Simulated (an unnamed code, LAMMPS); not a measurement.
## Elastic response of amorphous 43Bi2O3-57BaO (mol %) (99 atoms)

How stiff is amorphous 43Bi2O3-57BaO (mol %) (99 atoms)?

Main program and level: unnamed code; Kohn-Sham DFT, RPBE, PAW (set soft_2), plane waves.

### 1. Starting point

The cell holds 99 atoms: 26 Bi, 17 Ba and 56 O. Cell: a = 11.487 Å, b = 11.487 Å, c = 11.487 Å, α = 90.0°, β = 90.0°, γ = 90.0°. 99 atoms (26 Gd, 17 Ba, 56 O) placed at random at 8.51 g/cm³, melted at 5000 K for 10 ps at fixed volume with the Morse and Coulomb pair potential with partial charges (Pedone, Malavasi, Menziani, Cormack and Segre, J. Phys. Chem. B 110, 11780 (2006)). Quenched from 5000 K to 300 K at 50 K/ps and fixed volume, held 5 ps, then minimised at fixed cell. Then Gd was replaced by Bi and the cell scaled by 1.02 (the potential has no terms for the new elements, so the cell is a start for a DFT relaxation).

Limits known from the start: The quench rate of 50 K/ps far exceeds what a furnace or splat quench reaches, so expect more defects and frozen-in strain than in a real sample. The starting topology of bonds comes from the classical model, and needn't be the one that DFT or experiment would give. Only the Γ point is sampled. Spin–orbit coupling is left out, which matters for the levels of the heavy elements.

### 2. Single point at the start

A single point comes first, to see the forces before anything moves.

File input.yaml:

```yaml
crystal:
  lattice:
    - [11.48663, 0.0, 0.0]
    - [0.0, 11.48663, 0.0]
    - [0.0, 0.0, 11.48663]
  atoms:
    - { symbol: Bi, position: [0.49495, 0.2025, 0.94291] }
    - { symbol: Bi, position: [0.36959, 0.22618, 0.21332] }
    - { symbol: Bi, position: [0.57956, 0.80588, 0.38576] }
    - { symbol: Bi, position: [0.30013, 0.44176, 0.00974] }
    - { symbol: Bi, position: [0.22386, 0.71851, 0.90802] }
    - { symbol: Bi, position: [0.55415, 0.49162, 0.92039] }
    - { symbol: Bi, position: [0.89284, 0.02093, 0.49788] }
    - { symbol: Bi, position: [0.03382, 0.10512, 0.20642] }
    - { symbol: Bi, position: [0.08491, 0.77711, 0.36927] }
    - { symbol: Bi, position: [0.37846, 0.92517, 0.20122] }
    - { symbol: Bi, position: [0.30419, 0.6193, 0.22231] }
    - { symbol: Bi, position: [0.59847, 0.02927, 0.74005] }
    - { symbol: Bi, position: [0.50768, 0.34563, 0.47672] }
    - { symbol: Bi, position: [0.05657, 0.84608, 0.69464] }
    - { symbol: Bi, position: [0.65887, 0.52001, 0.64475] }
    - { symbol: Bi, position: [0.20889, 0.38952, 0.39791] }
    - { symbol: Bi, position: [0.81933, 0.61016, 0.14943] }
    - { symbol: Bi, position: [0.32916, 0.50925, 0.73736] }
    - { symbol: Bi, position: [0.87393, 0.30367, 0.37223] }
    - { symbol: Bi, position: [0.46276, 0.78242, 0.80434] }
    - { symbol: Bi, position: [0.58435, 0.47189, 0.23135] }
    - { symbol: Bi, position: [0.26892, 0.04364, 0.95082] }
    - { symbol: Bi, position: [0.7565, 0.25694, 0.68825] }
    - { symbol: Bi, position: [0.77103, 0.95525, 0.95912] }
    - { symbol: Bi, position: [0.81786, 0.89453, 0.25177] }
    - { symbol: Bi, position: [0.98481, 0.49343, 0.81795] }
    - { symbol: Ba, position: [0.04221, 0.82832, 0.05573] }
    - { symbol: Ba, position: [0.30433, 0.97698, 0.64123] }
    - { symbol: Ba, position: [0.03469, 0.48456, 0.21129] }
    - { symbol: Ba, position: [0.82499, 0.59955, 0.44157] }
    - { symbol: Ba, position: [0.97467, 0.08635, 0.81805] }
    - { symbol: Ba, position: [0.08563, 0.60221, 0.58608] }
    - { symbol: Ba, position: [0.68224, 0.1538, 0.15948] }
    - { symbol: Ba, position: [0.79377, 0.3336, 0.0037] }
    - { symbol: Ba, position: [0.5579, 0.75269, 0.07309] }
    - { symbol: Ba, position: [0.20484, 0.03128, 0.42149] }
    - { symbol: Ba, position: [0.74592, 0.80053, 0.65529] }
    - { symbol: Ba, position: [0.80897, 0.67465, 0.87398] }
    - { symbol: Ba, position: [0.08961, 0.28242, 0.9817] }
    - { symbol: Ba, position: [0.38103, 0.67594, 0.49846] }
    - { symbol: Ba, position: [0.35626, 0.24826, 0.67911] }
    - { symbol: Ba, position: [0.60678, 0.08361, 0.42916] }
    - { symbol: Ba, position: [0.07918, 0.26392, 0.61404] }
    - { symbol: O, position: [0.22951, 0.43, 0.59007] }
    - { symbol: O, position: [0.39006, 0.61056, 0.90017] }
    - { symbol: O, position: [0.67646, 0.66544, 0.27106] }
    - { symbol: O, position: [0.89965, 0.87668, 0.8304] }
    - { symbol: O, position: [0.05351, 0.67702, 0.80862] }
    - { symbol: O, position: [0.19017, 0.81778, 0.52415] }
    - { symbol: O, position: [0.42776, 0.06401, 0.82196] }
    - { symbol: O, position: [0.62228, 0.87722, 0.87281] }
    - { symbol: O, position: [0.18902, 0.16244, 0.79173] }
    - { symbol: O, position: [0.93526, 0.52268, 0.00389] }
    - { symbol: O, position: [0.18062, 0.59663, 0.3691] }
    - { symbol: O, position: [0.24016, 0.3848, 0.20038] }
    - { symbol: O, position: [0.68506, 0.5586, 0.03148] }
    - { symbol: O, position: [0.17327, 0.45265, 0.84548] }
    - { symbol: O, position: [0.99793, 0.94934, 0.32842] }
    - { symbol: O, position: [0.4212, 0.3708, 0.85423] }
    - { symbol: O, position: [0.70013, 0.38928, 0.50309] }
    - { symbol: O, position: [0.85598, 0.55713, 0.67947] }
    - { symbol: O, position: [0.42285, 0.9558, 0.40215] }
    - { symbol: O, position: [0.68973, 0.13259, 0.89815] }
    - { symbol: O, position: [0.865, 0.02688, 0.10325] }
    - { symbol: O, position: [0.87613, 0.21585, 0.54899] }
    - { symbol: O, position: [0.78401, 0.43819, 0.24965] }
    - { symbol: O, position: [0.35778, 0.8512, 0.99451] }
    - { symbol: O, position: [0.68112, 0.39521, 0.80003] }
    - { symbol: O, position: [0.8167, 0.11835, 0.33682] }
    - { symbol: O, position: [0.94926, 0.2743, 0.15886] }
    - { symbol: O, position: [0.62438, 0.92781, 0.22344] }
    - { symbol: O, position: [0.57159, 0.19352, 0.62778] }
    - { symbol: O, position: [0.47445, 0.46451, 0.62383] }
    - { symbol: O, position: [0.29989, 0.70391, 0.71383] }
    - { symbol: O, position: [0.57141, 0.33298, 0.05989] }
    - { symbol: O, position: [0.08756, 0.05541, 0.01956] }
    - { symbol: O, position: [0.99649, 0.44272, 0.44341] }
    - { symbol: O, position: [0.51644, 0.88407, 0.63936] }
    [... 15 atom lines left out ...]
    - { symbol: O, position: [0.43525, 0.74531, 0.27407] }
    - { symbol: O, position: [0.31098, 0.24029, 0.01717] }
    - { symbol: O, position: [0.05812, 0.02259, 0.60483] }
    - { symbol: O, position: [0.74698, 0.8929, 0.43885] }
    - { symbol: O, position: [0.44122, 0.53212, 0.1131] }
    - { symbol: O, position: [0.33906, 0.23271, 0.44805] }
kpoints:
  mp_grid: { grid: [1, 1, 1] }
hamiltonian:
  xc: rpbe
scf:
  occupations: { method: gaussian, width: 0.05 }
output:
  forces: true
```

Command:

```bash
dft run input.yaml --threads 4 --pin off --max-ram 8192MiB --backend cpu --events-out ev --progress --plain --runs-dir out
```

Numbers of over 12 decimals in the logs are rounded to 6 here.

Log:

```text
[...]
Pseudopotentials: kind: paw
Pseudopotential: Bi, paw, valence charge 15, recommended cutoff 420 eV (normal), Bi.paw
Pseudopotential: Ba, paw, valence charge 10, recommended cutoff 420 eV (normal), Ba.paw
Pseudopotential: O, paw, valence charge 6, recommended cutoff 420 eV (normal), O.paw
[... 5 lines on functional and potentials left out ...]
Crystal: 99 atoms, lattice volume = 1515.577 Å³
Basis set: ecut = 420 eV, 29423 PW (Γ), exchange–correlation on 160×160×160 points (8 copies of the dense FFT grid, shifted against one another)
Bands: 547, of which v1, the nominal top of the filled ones, is band 448 counted from 1 (447 counted from 0)
Symmetry: 1 space group operations
Space group: P1 (ITA 1), of the structure as read, at distance tolerance 1.1e-4 Å
k-points: 1
[... 10 lines on functional and potentials left out ...]
Initial density: superposition of atomic densities (neutral atoms: chi_scale 0, normalization atom), corrected by the library's trained network
Initial wavefunctions: pseudopotential atomic-orbital guess
[...]
SCF iter   1: F=—  HF=-455882.163028 eV  |F-HF|=—  |Δ(HF+E_count)|=         —  Δρ=6.78e-3  dr2=9.88e-1  ethr=1.77e-3  ⟨swp⟩=6.0  Hψ=2339  notcnv=0  defer=58
preconditioner: auto → Resta (q_TF=auto, 2.499 Å⁻¹)  ε∞=3.8  [insulator: Δε(μ)=1.206 eV  Ē_g=17.180 eV  σ=0.050 eV  W_gap=1.00  n_scr=388 (ndim 8)  ℏωp=28.6 eV  f_vac=0.005  D(μ)=0.00/eV (n_scr^D=0)  ε∞_Penn≈3.8]
SCF iter   2: F=—  HF=-455882.006192 eV  |F-HF|=—  |Δ(HF+E_count)|=   1.57e-1  Δρ=2.90e-3  dr2=1.60e-1  ethr=1.10e-4  ⟨swp⟩=2.0  Hψ=728  notcnv=0  defer=95
SCF iter   3: F=—  HF=-455881.987705 eV  |F-HF|=—  |Δ(HF+E_count)|=   1.85e-2  Δρ=8.29e-4  dr2=1.40e-2  ethr=1.79e-5  ⟨swp⟩=2.0  Hψ=699  notcnv=0  defer=68
automatic band count: iteration 3 solves 520 bands in place of 547: the levels show a gap, and the empty bands left out lie too high to hold charge; the band table lists the bands solved (type scf.n_extra_bands for more)
SCF iter   4: F=—  HF=-455881.987696 eV  |F-HF|=—  |Δ(HF+E_count)|=   8.57e-6  Δρ=2.04e-4  dr2=7.16e-4  ethr=1.56e-6  ⟨swp⟩=2.0  Hψ=701  notcnv=0  defer=68
SCF iter   5: F=—  HF=-455881.988114 eV  |F-HF|=—  |Δ(HF+E_count)|=   4.18e-4  Δρ=7.00e-5  dr2=7.29e-5  ethr=8.00e-8  ⟨swp⟩=2.0  Hψ=900  notcnv=0  defer=68
SCF iter   6: F=—  HF=-455881.988334 eV  |F-HF|=—  |Δ(HF+E_count)|=   2.20e-4  Δρ=2.06e-5  dr2=7.45e-6  ethr=8.14e-9  ⟨swp⟩=2.0  Hψ=968  notcnv=0  defer=68
SCF iter   7: F=—  HF=-455881.988344 eV  |F-HF|=—  |Δ(HF+E_count)|=   1.01e-5  Δρ=7.59e-6  dr2=9.72e-7  ethr=8.32e-10  ⟨swp⟩=2.0  Hψ=900  notcnv=0  defer=68
SCF iter   8: F=-455881.988345 eV  HF=-455881.988345 eV  |F-HF|=5.69e-8  |Δ(HF+E_count)|=   1.11e-6  Δρ=2.21e-6  dr2=8.16e-8  ethr=1.12e-11  ⟨swp⟩=3.0  Hψ=2320  notcnv=0
SCF 1 converged in 8 iterations: F = -455881.988345 eV  dr2 = 8.16e-8
[...]
SCF converged after 8 iterations
Free energy (F): -455881.988345 eV
Harris-Foulkes:  -455881.988345 eV  (|F-HF|=5.69e-8)
Internal energy: -455881.988345 eV  (E = F + TS)
E sigma→0 (E₀):  -455881.988345 eV
Fermi energy:    13.661597 eV
--- Per-component energies (eV) ---
[...]
Σ components = -455881.988345   (vs F -455881.988345, Δ=0.00e0)
--- Forces (eV/Å), atoms counted from 1 ---
  atom   1  Bi     0.40586170    -0.19814434     0.19352214
  atom   2  Bi    -0.63058121    -0.38481851    -0.39057128
  atom   3  Bi     0.79515306     0.18877319    -0.31314591
  atom   4  Bi     0.25102045     0.82423203     0.56720986
[...]
atom  99  O     -0.99867148    -0.85433605     0.16951949
  max |Σ_I F_I| component: 7.94e-5 eV/Å
```

It took 17 s on 4 threads of Intel Xeon 6975P-C (Granite Rapids), shared host; peak memory 2.5 GiB; 45 s of CPU time.

The r.m.s. force at the start is 0.63 eV/Å.

### 3. Cell and atoms relaxed

The cell is relaxed with the atoms, since the starting lattice needn't suit this functional.

File input.yaml:

```yaml
crystal:
  lattice:
    - [11.48663, 0.0, 0.0]
    - [0.0, 11.48663, 0.0]
    - [0.0, 0.0, 11.48663]
  atoms:
    [... the 99 atom lines of step 2 ...]
kpoints:
  mp_grid: { grid: [1, 1, 1] }
hamiltonian:
  xc: rpbe
scf:
  occupations: { method: gaussian, width: 0.05 }
output:
  forces: true
relax:
  f_tol: 0.05
  max_steps: 150
  cell: {}
```

Log:

```text
Engine: dft, x86_64-unknown-linux-gnu
Pseudopotentials: kind: paw
Pseudopotential: Bi, paw, valence charge 15, recommended cutoff 420 eV (normal), Bi.paw
Pseudopotential: Ba, paw, valence charge 10, recommended cutoff 420 eV (normal), Ba.paw
Pseudopotential: O, paw, valence charge 6, recommended cutoff 420 eV (normal), O.paw
[... 5 lines on functional and potentials left out ...]
Crystal: 99 atoms, lattice volume = 1515.577 Å³
Basis set: ecut = 420 eV, 29423 PW (Γ), exchange–correlation on 160×160×160 points (8 copies of the dense FFT grid, shifted against one another)
Bands: 547, of which v1, the nominal top of the filled ones, is band 448 counted from 1 (447 counted from 0)
Symmetry: 1 space group operations
Space group: P1 (ITA 1), of the structure as read, at distance tolerance 1.1e-4 Å
k-points: 1
[... 10 lines on functional and potentials left out ...]
Initial density: superposition of atomic densities (neutral atoms: chi_scale 0, normalization atom), corrected by the library's trained network
Initial wavefunctions: pseudopotential atomic-orbital guess
Functional: x = rpbe, c = pbe(β = 0.066725)
SCF iter   1: F=—  HF=-455882.163027 eV  |F-HF|=—  |Δ(HF+E_count)|=         —  Δρ=6.78e-3  dr2=9.88e-1  ethr=1.77e-3  ⟨swp⟩=6.0  Hψ=2339  notcnv=0  defer=58
preconditioner: auto → Resta (q_TF=auto, 2.499 Å⁻¹)  ε∞=3.8  [insulator: Δε(μ)=1.206 eV  Ē_g=17.180 eV  σ=0.050 eV  W_gap=1.00  n_scr=388 (ndim 8)  ℏωp=28.6 eV  f_vac=0.005  D(μ)=0.00/eV (n_scr^D=0)  ε∞_Penn≈3.8]
SCF iter   2: F=—  HF=-455882.006197 eV  |F-HF|=—  |Δ(HF+E_count)|=   1.57e-1  Δρ=2.90e-3  dr2=1.60e-1  ethr=1.10e-4  ⟨swp⟩=2.0  Hψ=728  notcnv=0  defer=95
SCF iter   3: F=—  HF=-455881.987689 eV  |F-HF|=—  |Δ(HF+E_count)|=   1.85e-2  Δρ=8.29e-4  dr2=1.40e-2  ethr=1.79e-5  ⟨swp⟩=2.0  Hψ=699  notcnv=0  defer=95
SCF iter   4: F=—  HF=-455881.987697 eV  |F-HF|=—  |Δ(HF+E_count)|=   7.82e-6  Δρ=2.04e-4  dr2=7.16e-4  ethr=1.56e-6  ⟨swp⟩=2.0  Hψ=701  notcnv=0  defer=95
SCF iter   5: F=—  HF=-455881.988121 eV  |F-HF|=—  |Δ(HF+E_count)|=   4.25e-4  Δρ=7.00e-5  dr2=7.28e-5  ethr=8.00e-8  ⟨swp⟩=2.0  Hψ=900  notcnv=0  defer=95
SCF iter   6: F=—  HF=-455881.988334 eV  |F-HF|=—  |Δ(HF+E_count)|=   2.13e-4  Δρ=2.07e-5  dr2=7.47e-6  ethr=8.13e-9  ⟨swp⟩=2.0  Hψ=995  notcnv=0  defer=95
SCF iter   7: F=—  HF=-455881.988344 eV  |F-HF|=—  |Δ(HF+E_count)|=   1.01e-5  Δρ=7.61e-6  dr2=9.77e-7  ethr=8.34e-10  ⟨swp⟩=2.0  Hψ=900  notcnv=0  defer=95
SCF iter   8: F=-455881.988345 eV  HF=-455881.988345 eV  |F-HF|=5.75e-8  |Δ(HF+E_count)|=   1.12e-6  Δρ=2.21e-6  dr2=8.14e-8  ethr=1.12e-11  ⟨swp⟩=3.0  Hψ=2308  notcnv=0
SCF 1 converged in 8 iterations: F = -455881.988345 eV  dr2 = 8.14e-8
[... from here on, the SCF cycles and remarks between the steps are left out, and one step in 5 is shown ...]
[...]
relax step  65: F+E_penalty+E_count = -455923.97052442 eV  Δ(F+E_penalty+E_count) = -2.479e-2 eV  max|allowed force component| = 1.467e-1 eV/Å  Δτ_max = 0.2000 Å  P = +0.084 GPa  Ω = 2314.785 Å³  energy of the carried Pulay correction = -1.088e0 eV  (11 SCF iters, dr2 threshold 3.93e-7 eV, accepted)
relax step  70: F+E_penalty+E_count = -455924.03813408 eV  Δ(F+E_penalty+E_count) = -3.161e-2 eV  max|allowed force component| = 6.565e-2 eV/Å  Δτ_max = 0.0971 Å  P = +0.005 GPa  Ω = 2329.181 Å³  energy of the carried Pulay correction = -1.148e0 eV  (15 SCF iters, accepted)
relax step  73: F+E_penalty+E_count = -455924.01500962 eV  Δ(F+E_penalty+E_count) = +2.320e-2 eV  max|allowed force component| = 1.298e-1 eV/Å  Δτ_max = 0.2000 Å  P = -0.045 GPa  Ω = 2336.677 Å³  energy of the carried Pulay correction = -1.179e0 eV  (11 SCF iters, dr2 threshold 2.26e-7 eV, rejected (line search))
[...]
Step cancelled. What follows is not a result of the run: it is the report of the last solve that finished, which converged after 11 SCF iterations.
Free energy (F): -455924.015010 eV
Harris-Foulkes:  -455924.015009 eV  (|F-HF|=1.41e-7)
Internal energy: -455924.015010 eV  (E = F + TS)
E sigma→0 (E₀):  -455924.015010 eV
Fermi energy:    7.088496 eV
--- Per-component energies (eV) ---
  E_band       = -5263.243045
  E_kinetic    = 20492.102324
  E_local      = -84134.830392  (includes V_loc(G=0)·N_el)
  E_nonlocal   = 18237.067432
  E_hartree    = 30750.906041
  E_xc         = -10975.709398
  E_vxc        = -11347.316419  (∫ρ·V_xc dr)
  E_paw        = -375574.464064  (= ΣΔE_a)
  E_vpaw       = -10012.202579  (= ΣTr[D̂ρ^β])
  E_aug_tail   = 0.112237  (compensation charges beyond the density's cutoff)
  E_ewald      = -54718.684800
  E_core_change = -0.514390  (= ΣΔE_core)
  E_smearing   = -0.000000  (= −TS)
  E_closure    = -0.000000  (closes the sum)
  Σ components = -455924.015010   (vs F -455924.015010, Δ=0.00e0)
--- Forces (eV/Å), atoms counted from 1 ---
  atom   1  Bi    -0.01431459     0.05225987    -0.02074533
  atom   2  Bi     0.01137271    -0.00079077    -0.01845776
  atom   3  Bi     0.01856214    -0.01827201    -0.00035640
  atom   4  Bi    -0.02302683    -0.03161041    -0.01312259
  atom   5  Bi     0.00780187     0.07481046     0.03413622
  atom   6  Bi     0.00580931    -0.02274077     0.02148847
  atom   7  Bi    -0.00882405     0.03371212    -0.00398787
  atom   8  Bi    -0.02298640     0.06524521     0.00240084
[...]
atom  13  Bi    -0.00301100     0.02571781    -0.00268651
  atom  14  Bi     0.02866170    -0.04626042     0.00318081
[...]
atom  98  O     -0.00040621    -0.01381377     0.01716317
  atom  99  O      0.01224790    -0.00804728    -0.01398917
  max |Σ_I F_I| component: 1.88e-4 eV/Å
--- Stress (GPa, compression-positive) ---
       -0.655085       0.053966       0.028797
        0.053966      -0.738746      -0.047112
        0.028797      -0.047112      -0.720811
  P = ⅓ Tr σ = -0.7049 GPa (-7.049 kbar)
--- Band table (eV) ---
  k-point 0: bands = ["-20.1671", "-20.0754", "-19.9871", "-19.8111", [... 531 levels ...], "11.9687", "11.9961", "12.0281", "12.0502", "12.0678", "12.1027", "12.1324", "12.1733", "12.1910", "12.2318", "12.2849", "12.2939"]
End of that report.
Error: SIGTERM received: cancelled by the caller after 6 completed SCF iterations
```

Elapsed: 26 min, on 4 threads; peak memory 3.3 GiB.

The relaxation was stopped at its limit after 72 steps, with a largest force component of 0.060 eV/Å.

### 4. Single point at the relaxed geometry

One more single point at the end of the walk gives the fuller output and checks the residual forces.

File input.yaml:

```yaml
crystal:
  lattice:
    - [13.19238, -0.58214, -0.167]
    - [-0.58214, 13.44303, -0.29628]
    - [-0.167, -0.29628, 13.18542]
  atoms:
    - { symbol: Bi, position: [0.49781, 0.24956, 0.96007] }
    - { symbol: Bi, position: [0.36105, 0.21422, 0.20546] }
    - { symbol: Bi, position: [0.60914, 0.74823, 0.34315] }
    - { symbol: Bi, position: [0.27729, 0.45686, 0.13828] }
    - { symbol: Bi, position: [0.22894, 0.76312, 0.91551] }
    - { symbol: Bi, position: [0.51808, 0.52567, 0.93167] }
    [... 87 atom lines left out ...]
    - { symbol: O, position: [0.43491, 0.78209, 0.23235] }
    - { symbol: O, position: [0.26446, 0.29374, 0.11036] }
    - { symbol: O, position: [0.99989, 0.06458, 0.65588] }
    - { symbol: O, position: [0.69784, 0.87243, 0.41461] }
    - { symbol: O, position: [0.41532, 0.46186, 0.24352] }
    - { symbol: O, position: [0.2616, 0.17915, 0.55166] }
kpoints:
  mp_grid: { grid: [1, 1, 1] }
hamiltonian:
  xc: rpbe
scf:
  occupations: { method: gaussian, width: 0.05 }
output:
  forces: true
  stress: true
  populations: intrinsic
  dos:
    method: { smearing: { sigma: 0.15 } }
    de: 0.1
    projected: { site_lists: { Ba: [Ba], Bi: [Bi], O: [O] } }
  eigenvalues: true
  write_density: true
  write_potential: true
  volumetric_format: npy
  elf: true
```

Log:

```text
[...]
Crystal: 99 atoms, lattice volume = 2332.317 Å³
Basis set: ecut = 420 eV, 45567 PW (Γ), exchange–correlation on 180×180×180 points (8 copies of the dense FFT grid, shifted against one another)
Bands: 547, of which v1, the nominal top of the filled ones, is band 448 counted from 1 (447 counted from 0)
Symmetry: 1 space group operations
[...]
k-points: 1
[...]
SCF iter   1: F=—  HF=-455925.689709 eV  |F-HF|=—  |Δ(HF+E_count)|=         —  Δρ=5.02e-3  dr2=8.33e-1  ethr=1.77e-3  ⟨swp⟩=6.0  Hψ=2331  notcnv=0  defer=42
[...]
SCF iter  12: F=-455925.570426 eV  HF=-455925.570426 eV  |F-HF|=1.34e-8  |Δ(HF+E_count)|=   6.94e-8  Δρ=1.62e-6  dr2=6.64e-8  ethr=1.12e-11  ⟨swp⟩=6.0  Hψ=3538  notcnv=0
SCF 1 converged in 12 iterations: F = -455925.570426 eV  dr2 = 6.64e-8
[...]
SCF converged after 12 iterations
Free energy (F): -455925.570426 eV
[...]
Internal energy: -455925.570426 eV  (E = F + TS)
E sigma→0 (E₀):  -455925.570426 eV
Fermi energy:    7.098573 eV
[...]
--- Forces (eV/Å), atoms counted from 1 ---
  atom   1  Bi    -0.00523234    -0.00770360    -0.01385359
  atom   2  Bi    -0.00959855    -0.00952255     0.00580623
  atom   3  Bi    -0.00217291    -0.01912038     0.02512826
  atom   4  Bi    -0.01124916     0.00390580     0.01456088
  atom   5  Bi    -0.00489647     0.01388375     0.00019970
  atom   6  Bi    -0.00280593     0.00755579    -0.00950639
  atom   7  Bi     0.00676615    -0.02435389    -0.03316299
  atom   8  Bi     0.00321036    -0.02643481     0.00316392
  atom   9  Bi     0.03253534     0.01318326    -0.00079507
  atom  10  Bi    -0.02106182     0.02102871    -0.00829409
  atom  11  Bi     0.00150826     0.03161314    -0.00413575
  atom  12  Bi     0.02030749    -0.00095935     0.00622536
  atom  13  Bi    -0.00737123    -0.02522025    -0.00148620
  atom  14  Bi    -0.00768414    -0.03188475     0.00626264
[...]
atom  98  O      0.01323049     0.00190076    -0.01030636
  atom  99  O      0.00313622    -0.01526825     0.00104137
  max |Σ_I F_I| component: 1.84e-4 eV/Å
--- Stress (GPa, compression-positive) ---
        0.522433      -0.256493      -0.081912
       -0.256494       0.575559      -0.150096
       -0.081912      -0.150096       0.559408
  P = ⅓ Tr σ = 0.5525 GPa (5.525 kbar)
--- Band table (eV) ---
[...]
--- intrinsic populations: 99 sites ---
  site symbol       q [e]
     0     Bi     13.7819
     1     Bi     13.7183
     2     Bi     13.7773
[...]
98      O      7.2597
  spilling = 0.000000 (of n_electrons = 896.000000)
```

Run time: 46 s. Hardware: 4 threads; peak memory 3.6 GiB; 2.9 min of CPU time.

Numbers from this run:

| Item | Value |
| --- | --- |
| free energy | -455925.5704 eV |
| free energy per atom | -4605.3088 eV/atom |
| SCF cycles | 12 |
| pressure | 0.5525 GPa |
| r.m.s. force component | 0.01399 eV/Å |
| longest force | 0.06393 eV/Å |
| Fermi energy | 7.099 eV |
| gap (highest filled to lowest empty level) | 2.305 eV |

(Part 1 of 2 ends here.)

[Logs are printed without paths, hosts, clocks, repeated set-up lines and the standing remarks that a program may print on its own settings, such as how far it seeks lower states.]

[Hosts, paths, dates, database ids (printed as entryN), source tags and the programs' standing remarks are cut or masked in the printed files.]
